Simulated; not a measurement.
**Phonons of SnSe2 (P-3m1) against volume**

Wanted: Grüneisen parameters and pressure coefficients of the modes of SnSe2 (P-3m1).

Method: DFT PBEsol+D3(BJ), scalar-relativistic, plane waves, PAW; PAW set soft_1.

**Measured values to reproduce.**

“Metallic conduction induced by direct anion site doping in layered SnSe2” (2016, pmc:4726434) reports for SnSe2, hexagonal layered, by powder X-ray diffraction (undoped polycrystalline, melt reaction and annealing): lattice constant a (a, undoped sample A) 3.81043 ± 0.00035 Å; lattice constant c (c, undoped sample A) 6.13279 ± 0.00037 Å.

For SnSe2, H1 hexagonal (CdI2-type, 1T) (commercial single crystal, neon medium, low pressure (value not stated), 300 K), “Unusual pressure-induced periodic lattice distortion in SnSe2” (2018, arxiv:1807.04993) gives, by Raman in diamond anvil cell, 488 nm excitation: Raman mode (Eg, approximate position in the low-pressure spectrum) about 120 cm⁻¹ [Rounded position in the low-pressure spectrum; exact pressure not stated, may not be …]; Raman mode (A1g, approximate position in the low-pressure spectrum) about 190 cm⁻¹ [Rounded position in the low-pressure spectrum; exact pressure not stated, may not be …].

This is a report of a sequence of runs, with most program output left out.

## Step 1: The structure

The structure is trigonal, space group P-3m1 (No. 164). Conventional cell: a = 3.811 Å, b = 3.811 Å, c = 6.136 Å, α = 90.00°, β = 90.00°, γ = 120.00°. Nearest to Se lie 3 Sn at 2.68 Å. Nearest to Sn lie 6 Se at 2.68 Å. Farther neighbours and most contacts between anions are not listed.

## Step 2: A rough relaxation first

A rough relaxation comes first, because large forces or stress need no tight tolerances yet.

Contents of input.yaml:

```yaml
crystal:
  lattice:
    - [3.811, 0.0, 0.0]
    - [-1.9055, 3.3004228138, 0.0]
    - [0.0, 0.0, 6.136]
  atoms:
    - { symbol: Se, position: [0.33333333, 0.66666667, 0.249] }
    - { symbol: Se, position: [0.66666667, 0.33333333, 0.751] }
    - { symbol: Sn, position: [0.0, 0.0, 0.0] }
kpoints:
  mp_grid: { grid: [6, 6, 4] }
hamiltonian:
  xc: pbesol
  dispersion: d3bj
  pseudopotentials: { kind: paw, paw: { folder: soft_1 }, xc_functional: pbe }
scf:
  occupations: { method: gaussian, width: 0.1 }
output:
  forces: true
  stress: true
  eigenvalues: true
relax:
  adjacent_minimum: "off"
  f_tol: 0.05
  max_steps: 80
  cell: { stress_tol: 0.5 }
```

Command:

```sh
$ dft run input.yaml --threads 4 --pin off --max-ram 10240MiB --backend cpu --events-out ev --progress --plain --runs-dir out
```

Wall time 4.7 s (4 threads of Arm Neoverse V2, shared host); peak memory 0.4 GiB.

Step by step:

```csv
step,energy less that of the first step (eV),largest force component (eV/Å),pressure (GPa),volume (Å³)
1,0.0000,0.6043,0.44,77.18
2,0.0330,0.8116,-2.78,73.29
3,-0.0613,0.0375,-0.72,74.56
4,-0.0742,0.0008,0.02,72.36
5,-0.0768,0.0021,0.28,71.48
6*,-0.0764,0.0019,0.28,71.48
```

Relaxation steps marked * repeat the geometry before them on a plane-wave basis chosen anew for their cell, so energy and pressure can jump there. Relaxation step 2 was tried and not accepted.

Forces are held to the 12 operations that the run works with; a distortion that breaks them can't arise in this run.

```csv
"conventional cell, symmetrised",before,after,change
a (Å),3.811,3.784,-0.7 %
b (Å),3.811,3.784,-0.7 %
c (Å),6.136,5.763,-6.1 %
volume (Å³/atom),25.73,23.83,-7.4 %
```

The atoms that moved most (Å, as changes of fractional coordinates times the final cell):

```csv
atom,dx,dy,dz,length
Se1,0.000,0.000,0.151,0.151
Se2,0.000,0.000,-0.151,0.151
```

Final coordinates:

```cif
data_structure
_symmetry_space_group_name_H-M 'P 1'
_symmetry_Int_Tables_number 1
_cell_length_a 3.7843
_cell_length_b 3.7843
_cell_length_c 5.7632
_cell_angle_alpha 90.000
_cell_angle_beta 90.000
_cell_angle_gamma 120.000
_cell_volume 71.48
loop_
_atom_site_label
_atom_site_type_symbol
_atom_site_fract_x
_atom_site_fract_y
_atom_site_fract_z
_atom_site_occupancy
Se1 Se 0.33333 0.66667 0.27512 1
Se2 Se 0.66667 0.33333 0.72488 1
Sn3 Sn 0.00000 0.00000 0.00000 1
```

This step gave:

| Item | Value |
| --- | --- |
| pressure | 0.2816 GPa |
| volume per atom | 23.83 Å³ |
| gap on the k-mesh | 0.3640 eV |

In this step the volume went from 25.73 to 23.83 Å³/atom.

## Step 3: Relaxation

The cell and atoms are relaxed, since residual forces and stress would shift the frequencies.

Contents of input.yaml:

```yaml
crystal:
  lattice:
    - [3.7842732936, 0.0, 0.0]
    - [-1.8921366468, 3.2772768072, 0.0]
    - [0.0, 0.0, 5.763182716]
  atoms:
    - { symbol: Se, position: [0.3333333333, 0.6666666667, 0.2751218785] }
    - { symbol: Se, position: [0.6666666667, 0.3333333333, 0.7248781215] }
    - { symbol: Sn, position: [0.0, 0.0, 0.0] }
kpoints:
  mp_grid: { grid: [12, 12, 6] }
hamiltonian:
  xc: pbesol
  dispersion: d3bj
  pseudopotentials: { kind: paw, paw: { folder: soft_1 }, xc_functional: pbe }
scf:
  occupations: { method: gaussian, width: 0.02 }
output:
  forces: true
  stress: true
  eigenvalues: true
  write_density: true
  write_potential: true
  elf: true
  volumetric_format: npy
relax:
  adjacent_minimum: "off"
  f_tol: 0.005
  max_steps: 80
  cell: { stress_tol: 0.05 }
```

It took 10 s on 4 threads; peak memory 0.49 GiB.

The steps of the relaxation:

```csv
step,energy less that of the first step (eV),largest force component (eV/Å),pressure (GPa),volume (Å³)
1,0.0000,0.0166,0.26,71.48
2,0.0001,0.0010,-0.24,72.07
3,-0.0002,0.0015,-0.01,71.74
4*,-0.0002,0.0015,-0.01,71.74
```

Relaxation steps marked * repeat the geometry before them on a plane-wave basis chosen anew for their cell, so energy and pressure can jump there. Relaxation step 2 was tried and not accepted.

Forces are held to the 12 operations that the run works with; a distortion that breaks them can't arise in this run.

```csv
"conventional cell, symmetrised",before,after,change
a (Å),3.784,3.790,+0.2 %
b (Å),3.784,3.790,+0.2 %
c (Å),5.763,5.766,+0.1 %
volume (Å³/atom),23.83,23.91,+0.4 %
```

The relaxed structure:

```xyz
3
Lattice="3.7901 0.0000 0.0000 -1.8951 3.2823 0.0000 0.0000 0.0000 5.7664" Properties=species:S:1:pos:R:3 pbc="T T T"
Se    0.0000    2.1882    1.5860
Se    1.8951    1.0941    4.1804
Sn    0.0000    0.0000    0.0000
```

Numbers from this step:

```
pressure          : -0.007824 GPa
volume per atom   : 23.91 Å³
gap on the k-mesh : 0.05316 eV
```

Valence density in the ac plane at fractional y = 0.333, with atoms of Se within 0.2 Å of it. It is the smooth field of the valence electrons, not physical close to the nuclei.

Ten steps, logarithmic in the rise over the least value, from '_' (0 e/Å³) to '@' (46 e/Å³), each cell a mean:
```
____________________________
______________..........____
____________....::::::......
__________....::==++==::....
__________..::--**%%##==::..
__________..::==%%@@@@++::..
____________..--**%%##==::..
____________..::--====::....
______________....::......__
________________......______
____________________________
____________________________
____________________________
____....____________________
__........__________________
__........__________________
__........__________________
__......____________________
__......____________________
__......____________________
__......____________________
```
Columns run along a (3.8 Å), rows up along c (5.8 Å). Atoms in or near the plane, at fractional coordinates: Se at (0.67, 0.72).

Electrostatic potential energy in the ac plane at fractional y = 0.333, with atoms of Se within 0.2 Å of it. With pseudopotentials it is smooth inside the atoms' cores, unlike the true potential.

Values in eV, 21 rows by 14 columns, each cell a mean:
```
 6  3  1  2  5  8 10 10 10 10 10 10 10  8
 7  5  4  5  7  8  9  8  5  4  4  7  9  9
 9  8  8  8  9  9  6  0 -6 -7 -7 -2  4  8
10 10 10 10 10  8  0 -8 -6 -1 -4 -8 -3  6
10 11 12 11 11  7 -4 -7  6 12 11 -3 -7  3
10 12 13 12 11  6 -5 -5 12 14 14  1 -8  1
11 13 13 13 12  8 -3 -7  5 11  9 -4 -7  4
12 13 14 13 12 10  2 -7 -7 -3 -5 -8 -2  7
13 14 14 14 13 12  9  4 -3 -5 -5  1  7 11
13 14 14 14 13 13 12 10  8  6  7  9 11 13
13 13 13 13 13 13 13 13 12 12 12 13 13 13
13 12 12 12 13 13 13 14 14 13 14 14 13 13
12 11 10 10 11 12 13 14 14 14 14 14 13 13
10  9  7  8  9 11 13 13 14 14 14 14 13 12
 9  7  5  6  8 10 12 13 13 14 14 13 13 11
 9  7  5  6  8 10 12 13 13 13 13 13 12 11
 9  7  6  7  8 10 12 12 13 13 13 13 12 11
 9  7  7  7  8 10 11 12 13 13 13 12 12 11
 8  6  5  5  7  9 11 12 12 13 13 12 11 10
 6  3  2  3  5  8 10 11 12 12 12 12 11  9
 5  2 -1  1  4  7 10 11 12 12 12 11 10  8
```
Columns run along a (3.8 Å; values clipped at the 3rd and 97th percentile), rows up along c (5.8 Å). Atoms in or near the plane, at fractional coordinates: Se at (0.67, 0.72).

ELF in the ac plane at fractional y = 0.333, with atoms of Se within 0.2 Å of it. It is the smooth field of the valence electrons, not physical close to the nuclei.

Ten even steps from '0' (0.02) to '9' (0.85), each cell a mean:
```
22222334555443
32223467777765
43224678878887
53224788756888
63125887423688
62015897312688
62014798534798
41003799888998
20001489999986
00000257999863
01221013565421
24553100111001
57776310000002
78887521000014
78887631000024
78887631000024
68887531000024
56776421000013
44444320000012
33333211000012
22222222122222
```
Columns run along a (3.8 Å), rows up along c (5.8 Å). Atoms in or near the plane, at fractional coordinates: Se at (0.67, 0.72).

In this step the volume went from 23.83 to 23.91 Å³/atom.

## Step 4: Tight relaxation

Phonons need small forces and stress, so the relaxation is finished with tight tolerances on 12×12×6 k points.

input.yaml, the sections that differ from step 3:

```yaml
crystal:
  lattice:
    - [3.7901091691, 0.0, 0.0]
    - [-1.8950545845, 3.2823308235, 0.0]
    - [0.0, 0.0, 5.7664273858]
  atoms:
    - { symbol: Se, position: [0.3333333333, 0.6666666667, 0.2750426778] }
    - { symbol: Se, position: [0.6666666667, 0.3333333333, 0.7249573222] }
    - { symbol: Sn, position: [0.0, 0.0, 0.0] }
relax:
  adjacent_minimum: "off"
  f_tol: 0.001
  max_steps: 60
  cell: { stress_tol: 0.01 }
# kpoints, hamiltonian, scf, output: as in step 3
```

It took 9.5 s on 4 threads; peak memory 0.5 GiB.

Little changed from the start: no atom moved by 0.005 Å and no cell edge by 0.1 %.

Numbers from this step:

| Item | Value |
| --- | --- |
| pressure | -6.50e-4 GPa |
| gap on the k-mesh | 0.05279 eV |

Electrostatic potential energy in the ac plane at fractional y = 0.333, with atoms of Se within 0.2 Å of it. With pseudopotentials it is smooth inside the atoms' cores, unlike the true potential.

Values in eV, 21 rows by 14 columns, each cell a mean:
```
 6  3  1  2  5  8 10 10 10 10 10 10 10  8
 7  5  4  5  7  8  9  8  5  4  4  7  9  9
 9  8  8  8  9  9  6  0 -6 -7 -7 -2  4  8
10 10 10 10 10  8  0 -8 -6 -1 -4 -8 -3  6
10 11 12 11 11  7 -4 -7  6 12 11 -3 -7  3
10 12 13 12 11  6 -5 -5 12 14 14  1 -8  1
11 13 13 13 12  8 -3 -7  5 11  9 -4 -7  4
12 13 14 13 12 10  2 -7 -7 -3 -5 -8 -2  7
13 14 14 14 13 12  9  4 -3 -5 -5  1  7 11
13 14 14 14 13 13 12 10  8  6  7  9 11 13
13 13 13 13 13 13 13 13 12 12 12 13 13 13
13 12 12 12 13 13 13 14 14 13 14 14 13 13
12 11 10 10 11 12 13 14 14 14 14 14 13 13
10  9  7  8  9 11 13 13 14 14 14 14 13 12
 9  7  5  6  8 10 12 13 13 14 14 13 13 11
 9  7  5  6  8 10 12 13 13 13 13 13 12 11
 9  7  6  7  8 10 12 12 13 13 13 13 12 11
 9  7  7  7  8 10 11 12 13 13 13 12 12 11
 8  6  5  5  7  9 11 12 12 13 13 12 11 10
 6  3  2  3  5  8 10 11 12 12 12 12 11  9
 5  2 -1  1  4  7 10 11 12 12 12 11 10  8
```
Columns run along a (3.8 Å; values clipped at the 3rd and 97th percentile), rows up along c (5.8 Å). Atoms in or near the plane, at fractional coordinates: Se at (0.67, 0.72).

ELF in the ac plane at fractional y = 0.333, with atoms of Se within 0.2 Å of it. It is the smooth field of the valence electrons, not physical close to the nuclei.

Ten even steps from '_' (0.02) to '@' (0.85), each cell a mean:
```
::::::::::----==++++++====--
--::::::--==**##########**++
==--::::==**##%%%%##%%%%%%##
++--::::==##%%%%##++**%%%%%%
**--..::++%%%%##==::--**%%%%
**::__..++%%@@##--..::**%%%%
**::__..==##@@%%++--==##@@%%
==..____--##@@@@%%%%%%@@@@%%
::______..==%%@@@@@@@@@@%%**
__________::++##@@@@@@%%**--
__..::::..__..--++**++==::..
::==++++--..____......____..
++######**--..____________::
##%%%%%%##++::..________..==
##%%%%%%##**--..________::==
##%%%%%%##**--..________::==
**%%%%%%##++--..________::==
++**####**==::..________..--
==========--::__________..::
----------::....________..::
::::::::::::::::..::::::::::
```
Columns run along a (3.8 Å), rows up along c (5.8 Å). Atoms in or near the plane, at fractional coordinates: Se at (0.67, 0.72).

Valence density in the ac plane at fractional y = 0.333, with atoms of Se within 0.2 Å of it. It is the smooth field of the valence electrons, not physical close to the nuclei.

Ten steps, logarithmic in the rise over the least value, from '_' (0 e/Å³) to '@' (46 e/Å³), each cell a mean:
```
____________________________
______________..........____
____________....::::::......
__________....::==++==::....
__________..::--**%%##==::..
__________..::==%%@@@@++::..
____________..--**%%##==::..
____________..::--====::....
______________....::......__
________________......______
____________________________
____________________________
____________________________
____....____________________
__........__________________
__........__________________
__........__________________
__......____________________
__......____________________
__......____________________
__......____________________
```
Columns run along a (3.8 Å), rows up along c (5.8 Å). Atoms in or near the plane, at fractional coordinates: Se at (0.67, 0.72).

The largest force component left is 0.039 meV/Å and the pressure is -0.001 GPa, within the tolerances set. The cell now holds 23.91 Å³/atom.

## Step 5: Modes at rest

Phonons follow from the second derivative of the energy, found here by linear response.

The modes at rest are the reference of the series.

input.yaml, the sections that differ from step 4:

```yaml
crystal:
  lattice:
    - [3.7902135184, 0.0, 0.0]
    - [-1.8951067592, 3.2824211927, 0.0]
    - [0.0, 0.0, 5.76557398]
  atoms:
    - { symbol: Se, position: [0.3333333333, 0.6666666667, 0.2750457176] }
    - { symbol: Se, position: [0.6666666667, 0.3333333333, 0.7249542824] }
    - { symbol: Sn, position: [0.0, 0.0, 0.0] }
output:
  eigenvalues: true
phonons:
  method: dfpt
# kpoints, hamiltonian, scf: as in step 4
# relax: removed
```

It took 47 s on 4 threads; peak memory 1.7 GiB; 3 min of CPU time.

Numbers from this step:

| Item | Value |
| --- | --- |
| sum-rule residual before enforcement | 3.29e-5 eV/Å² |
| point group | -3m |
| highest optical mode at the zone centre (no LO-TO term) | 243.7 cm⁻¹ |
| lowest optical zone-centre mode | 133.2 cm⁻¹ |

Without the LO-TO term. Patterns of degenerate modes are one choice out of their space. Modes at Γ, with each element's share of the kinetic energy:

```csv
mode,frequency (cm⁻¹),symmetry,Se %,Sn %
1,0.0,acoustic,57,43
2,0.0,acoustic,57,43
3,0.0,acoustic,57,43
4,133.2,Eg,100,0
5,133.2,Eg,100,0
6,148.5,Eu,43,57
7,148.5,Eu,43,57
8,182.2,A1g,100,0
9,243.7,A2u,43,57
```

Displacements in mode 4 (133.2 cm⁻¹), the largest set to 1:
```
Se1  1.00 -0.07  0.00
Se2 -1.00  0.07  0.00
Sn3  0.00  0.00  0.00
```

Displacements in mode 7 (148.5 cm⁻¹), the largest set to 1:
```
Se1 -0.75 -0.09  0.00
Se2 -0.75 -0.09  0.00
Sn3  1.00  0.12  0.00
```

Before it was imposed, the acoustic sum rule was missed by 3.3e-5 eV/Å². Small misses are needed for a sound result but don't prove that mesh and cutoff are converged. The lowest optical mode is real, 133 cm⁻¹.

## Step 6: Relaxation of a member: 1.06 times the volume at rest

The cell is set to 1.06 times the volume at rest, and shape and atoms relax at that volume.

input.yaml, the sections that differ from step 5:

```yaml
crystal:
  lattice:
    - [3.8331957996, 0.0, 0.0]
    - [-1.9165978998, 3.3196449402, 0.0]
    - [0.0, 0.0, 5.9752180687]
  atoms:
    - { symbol: Se, position: [0.3333333333, 0.6666666667, 0.2672043635] }
    - { symbol: Se, position: [0.6666666667, 0.3333333333, 0.7327956365] }
    - { symbol: Sn, position: [0.0, 0.0, 0.0] }
output:
  forces: true
  stress: true
  eigenvalues: true
relax:
  adjacent_minimum: "off"
  f_tol: 0.001
  max_steps: 60
  cell: { stress_tol: 0.01, fix: [volume] }
# kpoints, hamiltonian, scf: as in step 5
# phonons: removed
```

Elapsed: 15 s, on 4 threads; peak memory 0.5 GiB.

Step by step:

```csv
step,energy less that of the first step (eV),largest force component (eV/Å),pressure (GPa),volume (Å³)
1,0.0000,0.1479,-2.60,76.03
2,0.0058,0.2943,-0.90,76.03
3,-0.0035,0.0042,-1.91,76.03
4,-0.0036,0.0046,-1.80,76.03
5,-0.0036,0.0009,-1.80,76.03
6*,-0.0036,0.0009,-1.80,76.03
```

Relaxation steps marked * repeat the geometry before them on a plane-wave basis chosen anew for their cell, so energy and pressure can jump there. Relaxation step 2 was tried and not accepted.

The run keeps the 12 symmetry operations that it works with, so distortions that break them were not tested.

```csv
"conventional cell, symmetrised",before,after,change
a (Å),3.833,3.816,-0.5 %
b (Å),3.833,3.816,-0.5 %
c (Å),5.975,6.031,+0.9 %
volume (Å³/atom),25.34,25.34,+0.0 %
```

The atoms that moved most (Å, as changes of fractional coordinates times the final cell):

```csv
atom,dx,dy,dz,length
Se1,0.000,0.000,-0.025,0.025
Se2,0.000,0.000,0.025,0.025
```

Final coordinates:

```cif
data_structure
_symmetry_space_group_name_H-M 'P 1'
_symmetry_Int_Tables_number 1
_cell_length_a 3.8155
_cell_length_b 3.8155
_cell_length_c 6.0307
_cell_angle_alpha 90.000
_cell_angle_beta 90.000
_cell_angle_gamma 120.000
_cell_volume 76.03
loop_
_atom_site_label
_atom_site_type_symbol
_atom_site_fract_x
_atom_site_fract_y
_atom_site_fract_z
_atom_site_occupancy
Se1 Se 0.33333 0.66667 0.26311 1
Se2 Se 0.66667 0.33333 0.73689 1
Sn3 Sn 0.00000 0.00000 0.00000 1
```

Numbers from this step:

```
pressure          : -1.803 GPa
gap on the k-mesh : 0.3515 eV
volume per atom   : 25.34 Å³
```

The largest force component left is 0.92 meV/Å, at a pressure of -1.80 GPa.

## Step 7: Modes of this member: 1.06 times the volume at rest

The zone-centre modes follow for 1.06 times the volume at rest.

input.yaml, the sections that differ from step 6:

```yaml
crystal:
  lattice:
    - [3.8155083204, 0.0, 0.0]
    - [-1.9077541602, 3.3043271338, 0.0]
    - [0.0, 0.0, 6.0307448826]
  atoms:
    - { symbol: Se, position: [0.3333333333, 0.6666666667, 0.2631106011] }
    - { symbol: Se, position: [0.6666666667, 0.3333333333, 0.7368893989] }
    - { symbol: Sn, position: [0.0, 0.0, 0.0] }
scf:
  occupations: { method: fixed }
output:
  eigenvalues: true
phonons:
  method: dfpt
# kpoints, hamiltonian: as in step 6
# relax: removed
```

Wall time 51 s (4 threads); peak memory 1.8 GiB.

This step gave:

* sum-rule residual before enforcement: 8.33e-5 eV/Å²
* highest optical mode at the zone centre (no LO-TO term): 242.8 cm⁻¹
* lowest optical zone-centre mode: 122.0 cm⁻¹

Without the LO-TO term. Patterns of degenerate modes are one choice out of their space. Modes at Γ, with each element's share of the kinetic energy:

```csv
mode,frequency (cm⁻¹),symmetry,Se %,Sn %
1,0.0,acoustic,57,43
2,0.0,acoustic,57,43
3,0.0,acoustic,57,43
4,122.0,Eg,100,0
5,122.0,Eg,100,0
6,144.4,Eu,43,57
7,144.4,Eu,43,57
8,180.3,A1g,100,0
9,242.8,A2u,43,57
```

Without the LO-TO term the lowest optical mode is real, 122 cm⁻¹, and the highest lies at 242.8 cm⁻¹.

(Continued in part 2 of 2.)

[Logs are printed without paths, hosts, clocks, repeated set-up lines and the standing remarks that a program may print on its own settings, such as how far it seeks lower states.]

[Hosts, paths, dates, database ids (printed as entryN), source tags and the programs' standing remarks are cut or masked in the printed files.]
